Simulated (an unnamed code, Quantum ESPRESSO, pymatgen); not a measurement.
# CaIrO3: is the PBEsol cell converged?

A determination of CaIrO3 (doi:10.1107/S2056989015015649, 2015; from the Crystallography Open Database) has the symmetry Cmcm by its coordinates and, in the standard setting, a = 3.1466 Å, b = 9.8690 Å, c = 7.3019 Å, at 298 K. Of 2 other database entries left by a screen for date, conditions and known doubts (one for each paper, copies merged, outliers from papers on other subjects dropped), 2 agree within 0.3 % on the edges; their volumes differ by less than 0.1 %. An edge of 3.1466 Å at 298 K is reported in pmc:4555384. The paper may order the axes otherwise. The database also has entries of this formula in Cmc2_1, which weren't examined. The calculations give a static lattice, without the thermal and zero-point expansion that the measured cell holds, so a cell somewhat smaller than measured can be the better one. Before PBEsol is judged against this, how far do numerical settings and the program move its result?

Method: plane-wave DFT, scalar-relativistic, without spin-orbit coupling; levels PBEsol, program as each step says, in the unnamed code.

### Step 1. Starting point

Symmetry: Cmcm, No. 63, orthorhombic system. Conventional cell: a = 3.147 Å, b = 9.869 Å, c = 7.302 Å, α = 90.00°, β = 90.00°, γ = 90.00°. Ca has 8 O at 2.33 to 2.51 Å nearest. Nearest to Ir lie 6 O at 1.97 to 2.05 Å. Nearest to O lie 2 Ir at 1.97 Å and 2 Ca at 2.33 Å. Nearest to O lie 2 Ir at 2.05 Å and 3 Ca at 2.46 to 2.51 Å. Farther neighbours and most contacts between anions are not listed.

Coordinates:

```cif
data_structure
_symmetry_space_group_name_H-M 'Cmcm'
_symmetry_Int_Tables_number 63
_cell_length_a 3.1466
_cell_length_b 9.8690
_cell_length_c 7.3019
_cell_angle_alpha 90.000
_cell_angle_beta 90.000
_cell_angle_gamma 90.000
_cell_volume 226.75
loop_
_atom_site_label
_atom_site_type_symbol
_atom_site_symmetry_multiplicity
_atom_site_Wyckoff_symbol
_atom_site_fract_x
_atom_site_fract_y
_atom_site_fract_z
_atom_site_occupancy
Ca1 Ca 4 c 0.50000 0.25020 0.75000 1
Ir1 Ir 4 a 0.00000 0.00000 0.50000 1
O1 O 4 c 0.00000 0.07560 0.75000 1
O2 O 8 f 0.00000 0.37240 0.94950 1
```

### Step 2. PBEsol, the base run

The work starts with PBEsol at the base settings of this series. The cutoff is 420 eV.

Contents of input.yaml:

```yaml
crystal:
  lattice:
    - [1.5733, -4.9345, 0.0]
    - [1.5733, 4.9345, 0.0]
    - [0.0, 0.0, 7.3019]
  atoms:
    - { symbol: Ca, position: [0.2498, 0.7502, 0.25] }
    - { symbol: Ca, position: [0.7502, 0.2498, 0.75] }
    - { symbol: Ir, position: [0.0, 0.0, 0.0] }
    - { symbol: Ir, position: [0.0, 0.0, 0.5] }
    - { symbol: O, position: [0.9244, 0.0756, 0.25] }
    - { symbol: O, position: [0.0756, 0.9244, 0.75] }
    - { symbol: O, position: [0.6276, 0.3724, 0.4495] }
    - { symbol: O, position: [0.3724, 0.6276, 0.9495] }
    - { symbol: O, position: [0.3724, 0.6276, 0.5505] }
    - { symbol: O, position: [0.6276, 0.3724, 0.0505] }
kpoints:
  mp_grid: { grid: [9, 9, 4] }
scf:
  occupations: { method: fermi_dirac, width: 0.05 }
hamiltonian:
  xc: pbesol
  pseudopotentials: { kind: paw, paw: { folder: soft_1 }, xc_functional: pbe }
relax:
  f_tol: 0.01
  max_steps: 60
  cell: { stress_tol: 0.02 }
output:
  forces: true
  stress: true
  write_density: true
  write_potential: true
  elf: true
  volumetric_format: npy
```

Started as:

```bash
$ dft run input.yaml --threads 8 --pin off --max-ram 16384MiB --backend cpu --events-out ev --progress --plain --runs-dir out
```

Numbers of over 12 decimals in the logs are rounded to 6 here.

Output:

```text
Engine: dft, aarch64-unknown-linux-gnu
Pseudopotentials: kind: paw
Pseudopotential: Ca, paw, valence charge 10, recommended cutoff 420 eV (normal), soft_1/Ca.paw
Pseudopotential: Ir, paw, valence charge 17, recommended cutoff 420 eV (normal), soft_1/Ir.paw
Pseudopotential: O, paw, valence charge 6, recommended cutoff 420 eV (normal), soft_1/O.paw
Functional definition: PBEsol
  exchange = pbesol_x
  correlation = pbesol_c
Crystal: 10 atoms, lattice volume = 113.376 Å³
Basis set: ecut = 420 eV, 2201 PW (Γ), exchange–correlation on 72×72×100 points (8 copies of the dense FFT grid, shifted against one another)
Bands: 55, of which v1, the nominal top of the filled ones, is band 45 counted from 1 (44 counted from 0)
Symmetry: 8 space group operations
Space group: Cmcm (ITA 63), of the structure as read, at distance tolerance 4.8e-5 Å
k-points: 75 of 324
Non-local potential: Ca, projectors of the file, l = 0: 3, l = 1: 2, l = 2: 2
Non-local potential: Ir, projectors of the file, l = 0: 3, l = 1: 2, l = 2: 2, l = 3: 1
Non-local potential: O, projectors of the file, l = 0: 2, l = 1: 2, l = 2: 1
PAW form: soft (Blöchl's): semilocal exchange-correlation on the pseudo side does not see the compensation charge
PAW frozen core: Ca, regenerated for the run's functional, and the local potential with it (the file was generated under x = pbe(κ = 0.804, μ = 0.219515), c = pbe(β = 0.066725))
PAW frozen core: Ir, regenerated for the run's functional, and the local potential with it (the file was generated under x = pbe(κ = 0.804, μ = 0.219515), c = pbe(β = 0.066725))
PAW frozen core: O, regenerated for the run's functional, and the local potential with it (the file was generated under x = pbe(κ = 0.804, μ = 0.219515), c = pbe(β = 0.066725))
PAW one-centre angular grid: Ca, 110 points (default); XC on 64 Gauss nodes
PAW one-centre angular grid: Ir, 590 points (default); XC on 64 Gauss nodes
PAW one-centre angular grid: O, 110 points (default); XC on 64 Gauss nodes
Initial density: superposition of atomic densities (chi_scale 0.1, normalization cell, long waves kept (reshape's long-wave potential 0.04 eV rms))
Initial wavefunctions: pseudopotential atomic-orbital guess
Functional: x = pbesol(κ = 0.804, μ = 0.123457), c = pbesol(β = 0.046)
SCF iter   1: F=—  HF=-30560.999806 eV  |F-HF|=—  |Δ(HF+E_count)|=         —  Δρ=1.09e-1  dr2=2.09e1  ethr=3.10e-3  ⟨swp⟩=9.3  Hψ=19676  notcnv=0  defer=21
preconditioner: auto → Kerker (q_TF=auto, 2.625 Å⁻¹)  [metal: Δε(μ)=0.021 eV  Ē_g=12.485 eV  σ=0.050 eV  W_gap=0.10  n_scr=30 (ndim 8)  ℏωp=29.2 eV  f_vac=0.000  D(μ)=4.73/eV (n_scr^D=42)]
SCF iter   2: F=—  HF=-30557.425060 eV  |F-HF|=—  |Δ(HF+E_count)|=    3.57e0  Δρ=5.20e-2  dr2=5.82e0  ethr=3.10e-3  ⟨swp⟩=3.2  Hψ=8320  notcnv=0  defer=261
SCF iter   3: F=—  HF=-30556.128738 eV  |F-HF|=—  |Δ(HF+E_count)|=    1.30e0  Δρ=1.71e-2  dr2=1.12e0  ethr=3.10e-3  ⟨swp⟩=3.9  Hψ=8116  notcnv=0  defer=271
SCF iter   4: F=—  HF=-30555.804212 eV  |F-HF|=—  |Δ(HF+E_count)|=   3.25e-1  Δρ=6.94e-3  dr2=1.02e-1  ethr=1.25e-3  ⟨swp⟩=3.3  Hψ=7083  notcnv=0  defer=308
SCF iter   5: F=—  HF=-30555.781639 eV  |F-HF|=—  |Δ(HF+E_count)|=   2.26e-2  Δρ=2.44e-3  dr2=8.44e-3  ethr=1.14e-4  ⟨swp⟩=2.7  Hψ=6046  notcnv=0  defer=323
SCF iter   6: F=—  HF=-30555.781381 eV  |F-HF|=—  |Δ(HF+E_count)|=   2.58e-4  Δρ=8.05e-4  dr2=1.11e-3  ethr=9.38e-6  ⟨swp⟩=2.3  Hψ=5996  notcnv=0  defer=323
SCF iter   7: F=—  HF=-30555.781459 eV  |F-HF|=—  |Δ(HF+E_count)|=   7.85e-5  Δρ=3.37e-4  dr2=1.23e-4  ethr=1.24e-6  ⟨swp⟩=2.1  Hψ=5050  notcnv=0  defer=323
SCF iter   8: F=—  HF=-30555.781459 eV  |F-HF|=—  |Δ(HF+E_count)|=   6.45e-7  Δρ=1.12e-4  dr2=1.92e-5  ethr=1.37e-7  ⟨swp⟩=2.2  Hψ=5821  notcnv=0  defer=323
SCF iter   9: F=—  HF=-30555.781570 eV  |F-HF|=—  |Δ(HF+E_count)|=   1.11e-4  Δρ=3.06e-5  dr2=1.57e-6  ethr=2.13e-8  ⟨swp⟩=2.7  Hψ=6789  notcnv=0  defer=323
SCF iter  10: F=—  HF=-30555.781569 eV  |F-HF|=—  |Δ(HF+E_count)|=   3.11e-8  Δρ=9.34e-6  dr2=1.08e-7  ethr=1.75e-9  ⟨swp⟩=2.0  Hψ=6265  notcnv=0  defer=323
SCF iter  11: F=-30555.781569 eV  HF=-30555.781569 eV  |F-HF|=5.33e-9  |Δ(HF+E_count)|=   6.70e-9  Δρ=4.01e-6  dr2=1.92e-8  ethr=1.11e-10  ⟨swp⟩=7.4  Hψ=22987  notcnv=0
SCF 1 converged in 11 iterations: F = -30555.781569 eV  dr2 = 1.92e-8
  greatest PAW one-centre occupation: 1.000 electrons in one spin orbital (limit 2), on the Ir atom at site 3 (counted from 0), in its partial waves of l = 0
relax step   1: F+E_penalty+E_count = -30555.78156949 eV  Δ(F+E_penalty+E_count) = +0.000e0 eV  max|allowed force component| = 2.820e-1 eV/Å  Δτ_max = 0.0000 Å  P = -3.967 GPa  Ω = 113.376 Å³  (11 SCF iters, dr2 threshold 1.00e-7 eV, accepted)
[... from here on, the SCF cycles and remarks between the steps are left out ...]
relax step   2: F+E_penalty+E_count = -30555.83224484 eV  Δ(F+E_penalty+E_count) = -5.068e-2 eV  max|allowed force component| = 1.551e-1 eV/Å  Δτ_max = 0.0407 Å  P = -0.058 GPa  Ω = 110.802 Å³  energy of the carried Pulay correction = +6.815e-3 eV  (7 SCF iters, dr2 threshold 1.00e-6 eV, accepted)
relax step   3: F+E_penalty+E_count = -30555.84734234 eV  Δ(F+E_penalty+E_count) = -1.510e-2 eV  max|allowed force component| = 2.158e-2 eV/Å  Δτ_max = 0.0191 Å  P = +0.105 GPa  Ω = 111.198 Å³  energy of the carried Pulay correction = +5.757e-3 eV  (6 SCF iters, dr2 threshold 1.00e-6 eV, accepted)
relax step   4: F+E_penalty+E_count = -30555.84749724 eV  Δ(F+E_penalty+E_count) = -1.549e-4 eV  max|allowed force component| = 1.958e-2 eV/Å  Δτ_max = 0.0007 Å  P = +0.011 GPa  Ω = 111.235 Å³  energy of the carried Pulay correction = +5.659e-3 eV  (6 SCF iters, dr2 threshold 2.72e-7 eV, accepted)
relax step   5: F+E_penalty+E_count = -30555.84760480 eV  Δ(F+E_penalty+E_count) = -1.076e-4 eV  max|allowed force component| = 1.128e-2 eV/Å  Δτ_max = 0.0041 Å  P = +0.070 GPa  Ω = 111.224 Å³  energy of the carried Pulay correction = +5.688e-3 eV  (6 SCF iters, dr2 threshold 2.40e-8 eV, accepted)
relax step   6: F+E_penalty+E_count = -30555.84752794 eV  Δ(F+E_penalty+E_count) = +7.686e-5 eV  max|allowed force component| = 1.159e-3 eV/Å  Δτ_max = 0.0012 Å  P = +0.000 GPa  Ω = 111.265 Å³  energy of the carried Pulay correction = +5.577e-3 eV  (6 SCF iters, dr2 threshold 1.71e-8 eV, accepted)
relax step   7: F+E_penalty+E_count = -30555.84299036 eV  Δ(F+E_penalty+E_count) = +4.538e-3 eV  max|allowed force component| = 1.111e-3 eV/Å  Δτ_max = 0.0000 Å  P = -0.078 GPa  Ω = 111.265 Å³  stress off target by 1.40e-1 GPa  SCF on the basis re-selected at this cell (its energy is not comparable with the rows above)  (7 SCF iters)
relax step   8: F+E_penalty+E_count = -30555.84317227 eV  Δ(F+E_penalty+E_count) = -1.819e-4 eV  max|allowed force component| = 2.268e-4 eV/Å  Δτ_max = 0.0004 Å  P = -0.003 GPa  Ω = 111.210 Å³  energy of the carried Pulay correction = +1.501e-4 eV  (6 SCF iters, dr2 threshold 4.91e-8 eV, accepted)
relax step   9: F+E_penalty+E_count = -30555.84304075 eV  Δ(F+E_penalty+E_count) = +1.315e-4 eV  max|allowed force component| = 2.388e-4 eV/Å  Δτ_max = 0.0000 Å  P = -0.005 GPa  Ω = 111.210 Å³  stress off target by 1.04e-2 GPa  SCF on the basis re-selected at this cell (its energy is not comparable with the rows above)  (9 SCF iters)
basis re-selected at this cell: Δ(F+E_penalty+E_count) = +1.315e-4 eV, ΔP = -0.001 GPa vs the last step (what re-selecting the basis moved, of the pressure what is left beyond the Pulay correction that the steps carried, after the strain that the cell walked since its last selection, with what the two solves' SCF thresholds leave and, on support functions, any second-order correction that the steps lacked; it is no m [...]
SCF converged after 9 iterations
Free energy (F): -30555.843041 eV
Harris-Foulkes:  -30555.843041 eV  (|F-HF|=0.00e0)
Internal energy: -30555.779172 eV  (E = F + TS)
E sigma→0 (E₀):  -30555.811107 eV
Entropy (-TS):   -0.063868 eV (-6.387 meV/atom)
Fermi energy:    13.056281 eV
--- Per-component energies (eV) ---
  E_band       = -612.176739
  E_kinetic    = 2597.826380
  E_local      = -6359.035063  (includes V_loc(G=0)·N_el)
  E_nonlocal   = 886.253045
  E_hartree    = 2301.146013
  E_xc         = -1135.173791
  E_vxc        = -1372.953663  (∫ρ·V_xc dr)
  E_paw        = -20886.726328  (= ΣΔE_a)
  E_vpaw       = -966.565015  (= ΣTr[D̂ρ^β])
  E_aug_tail   = 0.005550  (compensation charges beyond the density's cutoff)
  E_ewald      = -7961.054992
  E_core_change = 0.980013  (= ΣΔE_core)
  E_smearing   = -0.063868  (= −TS)
  E_closure    = 0.000000  (closes the sum)
  Σ components = -30555.843041   (vs F -30555.843041, Δ=0.00e0)
--- Forces (eV/Å), atoms counted from 1 ---
  atom   1  Ca     0.00000000     0.00005451     0.00000000
  atom   2  Ca    -0.00000000    -0.00005451     0.00000000
  atom   3  Ir    -0.00000000     0.00000000     0.00000000
  atom   4  Ir    -0.00000000    -0.00000000    -0.00000000
  atom   5  O      0.00000000    -0.00000576     0.00000000
  atom   6  O     -0.00000000     0.00000576     0.00000000
  atom   7  O      0.00000000     0.00023876    -0.00012165
  atom   8  O     -0.00000000    -0.00023876    -0.00012165
  atom   9  O     -0.00000000    -0.00023876     0.00012165
  atom  10  O      0.00000000     0.00023876     0.00012165
  max |Σ_I F_I| component: 5.42e-20 eV/Å
--- Stress (GPa, compression-positive) ---
       -0.007321       0.000000      -0.000000
        0.000000      -0.010368       0.000000
       -0.000000       0.000000       0.002873
  P = ⅓ Tr σ = -0.0049 GPa (-0.049 kbar)
--- Band table (eV; the first three rows and the last of 75) ---
  k-point 0: bands = [... 41 lower, 11.3034, 11.6477, 12.9193, 12.9911, 13.3196, 15.8018, 16.1188, 16.4896, ... 6 higher]
  k-point 1: bands = [... 41 lower, 11.5208, 11.6472, 12.9799, 13.0669, 13.1711, 15.8377, 16.1693, 16.4313, ... 6 higher]
  k-point 2: bands = [... 41 lower, 11.5753, 12.3986, 12.3986, 13.1713, 13.1713, 16.1567, 16.1567, 16.2965, ... 6 higher]
  k-point 74: bands = [... 41 lower, 11.2904, 12.3296, 12.3296, 13.1267, 13.1267, 16.3767, 16.3767, 16.6612, ... 6 higher]
--- Relaxed structure (7 steps of the walk, 7 accepted, 2 SCFs on fresh bases) ---
  F+E_penalty+E_count = -30555.84304075 eV   max|allowed force component| = 2.388e-4 eV/Å   (the final SCF, on the basis selected at the relaxed cell)
  cell:  # Å, volume = 111.2098 Å³
    - [1.586445, -4.837677, 0.0]
    - [1.586445, 4.837677, 0.0]
    - [0.0, 0.0, 7.245212]
  atoms:
    - { symbol: Ca, position: [0.247968, 0.752032, 0.25] }
    - { symbol: Ca, position: [0.752032, 0.247968, 0.75] }
    - { symbol: Ir, position: [0, 0, 0] }
    - { symbol: Ir, position: [0, 0, 0.5] }
    - { symbol: O, position: [0.923448, 0.076552, 0.25] }
    - { symbol: O, position: [0.076552, 0.923448, 0.75] }
    - { symbol: O, position: [0.626366, 0.373634, 0.450964] }
    - { symbol: O, position: [0.373634, 0.626366, 0.950964] }
    - { symbol: O, position: [0.373634, 0.626366, 0.549036] }
    - { symbol: O, position: [0.626366, 0.373634, 0.049036] }
```

It took 33 s on 8 threads of Arm Neoverse V1, shared host; peak memory 0.83 GiB; 4.3 min of CPU time.

The PAW files were generated with PBE; the program regenerates their frozen core and local potential for this functional.

Step by step:

| step | energy less that of the first step (eV) | largest force component (eV/Å) | pressure (GPa) | volume (Å³) |
| --- | --- | --- | --- | --- |
| 1 | 0.0000 | 0.2820 | -3.97 | 113.38 |
| 2 | -0.0507 | 0.1551 | -0.06 | 110.80 |
| 3 | -0.0658 | 0.0216 | 0.11 | 111.20 |
| 4 | -0.0659 | 0.0196 | 0.01 | 111.23 |
| 5 | -0.0660 | 0.0113 | 0.07 | 111.22 |
| 6 | -0.0660 | 0.0012 | 0.00 | 111.27 |
| 7* | -0.0614 | 0.0011 | -0.08 | 111.27 |
| 8 | -0.0616 | 0.0002 | 0.00 | 111.21 |
| 9* | -0.0615 | 0.0002 | 0.00 | 111.21 |

Relaxation steps marked * repeat the geometry before them on a plane-wave basis chosen anew for their cell, so energy and pressure can jump there.

The run keeps the 8 symmetry operations that it works with, so distortions that break them were not tested.

| conventional cell, symmetrised | before | after | change |
| --- | --- | --- | --- |
| a (Å) | 3.147 | 3.173 | +0.8 % |
| b (Å) | 9.869 | 9.675 | -2.0 % |
| c (Å) | 7.302 | 7.245 | -0.8 % |
| volume (Å³/atom) | 11.34 | 11.12 | -1.9 % |

The atoms that moved most (Å, as changes of fractional coordinates times the final cell):

| atom | dx | dy | dz | length |
| --- | --- | --- | --- | --- |
| Ca2 | 0.000 | -0.018 | 0.000 | 0.018 |
| Ca1 | 0.000 | 0.018 | 0.000 | 0.018 |
| O8 | 0.000 | -0.012 | 0.011 | 0.016 |
| O9 | 0.000 | -0.012 | -0.011 | 0.016 |
| O10 | 0.000 | 0.012 | -0.011 | 0.016 |
| O7 | 0.000 | 0.012 | 0.011 | 0.016 |
| O6 | 0.000 | -0.009 | 0.000 | 0.009 |
| O5 | 0.000 | 0.009 | 0.000 | 0.009 |

Final coordinates:

```xyz
10
Lattice="1.5864 -4.8377 0.0000 1.5864 4.8377 0.0000 0.0000 0.0000 7.2452" Properties=species:S:1:pos:R:3 pbc="T T T"
Ca    1.5864    2.4385    1.8113
Ca    1.5864   -2.4385    5.4339
Ir    0.0000    0.0000    0.0000
Ir    0.0000    0.0000    3.6226
O     1.5864   -4.0970    1.8113
O     1.5864    4.0970    5.4339
O     1.5864   -1.2226    3.2673
O     1.5864    1.2226    6.8899
O     1.5864    1.2226    3.9779
O     1.5864   -1.2226    0.3553
```

Conventional cell: a = 3.1729 Å (+0.84 %), b = 9.6753 Å (-1.96 %), c = 7.2452 Å (-0.78 %); volume 11.121 Å³ an atom.

PBEsol: volume error -1.9 %.

### Step 3. PBEsol, k-mesh 4×4×2

This run takes the base input with another k-mesh, to see whether the cell has converged in Brillouin-zone sampling.

Edit input.yaml of step 2 so:

```diff
@@ -17,3 +17,3 @@
 kpoints:
-  mp_grid: { grid: [9, 9, 4] }
+  mp_grid: { grid: [4, 4, 2] }
 scf:
@@ -30,5 +30 @@
   stress: true
-  write_density: true
-  write_potential: true
-  elf: true
-  volumetric_format: npy
```

Output:

```text
[...]
Crystal: 10 atoms, lattice volume = 113.376 Å³
Basis set: ecut = 420 eV, 2201 PW (Γ), exchange–correlation on 72×72×100 points (8 copies of the dense FFT grid, shifted against one another)
Bands: 55, of which v1, the nominal top of the filled ones, is band 45 counted from 1 (44 counted from 0)
Symmetry: 8 space group operations
[...]
k-points: 14 of 32
[...]
- { symbol: Ir, position: [0, 0, 0] }
    - { symbol: Ir, position: [0, 0, 0.500000] }
    - { symbol: O, position: [0.922430, 0.077570, 0.250000] }
    - { symbol: O, position: [0.077570, 0.922430, 0.750000] }
    - { symbol: O, position: [0.625456, 0.374544, 0.449764] }
    - { symbol: O, position: [0.374544, 0.625456, 0.949764] }
    - { symbol: O, position: [0.374544, 0.625456, 0.550236] }
    - { symbol: O, position: [0.625456, 0.374544, 0.050236] }
[key lines of the parts left out:]
SCF converged after 9 iterations
Free energy (F): -30555.928840 eV
Fermi energy:    13.083385 eV
P = ⅓ Tr σ = -0.0004 GPa (-0.004 kbar)
```

Wall time 7.6 s (8 threads); peak memory 0.62 GiB.

Conventional cell: a = 3.1736 Å (+0.86 %), b = 9.6657 Å (-2.06 %), c = 7.2526 Å (-0.68 %); volume 11.124 Å³ an atom.

PBEsol, k-mesh 4×4×2: volume error -1.9 %, against -1.9 % for PBEsol; the edges move by 0.10 % at most.

### Step 4. PBEsol, k-mesh 7×7×3

This run takes the base input with another k-mesh, to see whether the cell has converged in Brillouin-zone sampling.

Edit input.yaml of step 3 so:

```diff
@@ -17,3 +17,3 @@
 kpoints:
-  mp_grid: { grid: [4, 4, 2] }
+  mp_grid: { grid: [7, 7, 3] }
 scf:
```

Output:

```text
[...]
Crystal: 10 atoms, lattice volume = 113.376 Å³
Basis set: ecut = 420 eV, 2201 PW (Γ), exchange–correlation on 72×72×100 points (8 copies of the dense FFT grid, shifted against one another)
Bands: 55, of which v1, the nominal top of the filled ones, is band 45 counted from 1 (44 counted from 0)
Symmetry: 8 space group operations
[...]
k-points: 32 of 147
[...]
- { symbol: Ca, position: [0.751585, 0.248415, 0.75] }
    - { symbol: Ir, position: [0, 0, 0] }
    - { symbol: Ir, position: [0, 0, 0.5] }
    - { symbol: O, position: [0.922276, 0.077724, 0.25] }
    - { symbol: O, position: [0.077724, 0.922276, 0.75] }
    - { symbol: O, position: [0.625673, 0.374327, 0.450361] }
    - { symbol: O, position: [0.374327, 0.625673, 0.950361] }
    - { symbol: O, position: [0.374327, 0.625673, 0.549639] }
    - { symbol: O, position: [0.625673, 0.374327, 0.049639] }
[key lines of the parts left out:]
SCF converged after 9 iterations
Free energy (F): -30555.840484 eV
Fermi energy:    13.034619 eV
P = ⅓ Tr σ = 0.0002 GPa (0.002 kbar)
```

The job ended after 15 s (8 threads; peak memory 0.69 GiB; 1.7 min of CPU time).

Conventional cell: a = 3.1762 Å (+0.94 %), b = 9.6546 Å (-2.17 %), c = 7.2560 Å (-0.63 %); volume 11.125 Å³ an atom.

PBEsol, k-mesh 7×7×3: volume error -1.9 %, against -1.9 % for PBEsol; the edges move by 0.21 % at most.

(Part 1 of 2 ends here.)

[Logs are printed without paths, hosts, clocks, repeated set-up lines and the standing remarks that a program may print on its own settings, such as how far it seeks lower states.]

[Hosts, paths, dates, database ids (printed as entryN), source tags and the programs' standing remarks are cut or masked in the printed files.]

[Quantum ESPRESSO's closing line is left out.]

[This study's Quantum ESPRESSO runs used version 7.5.]
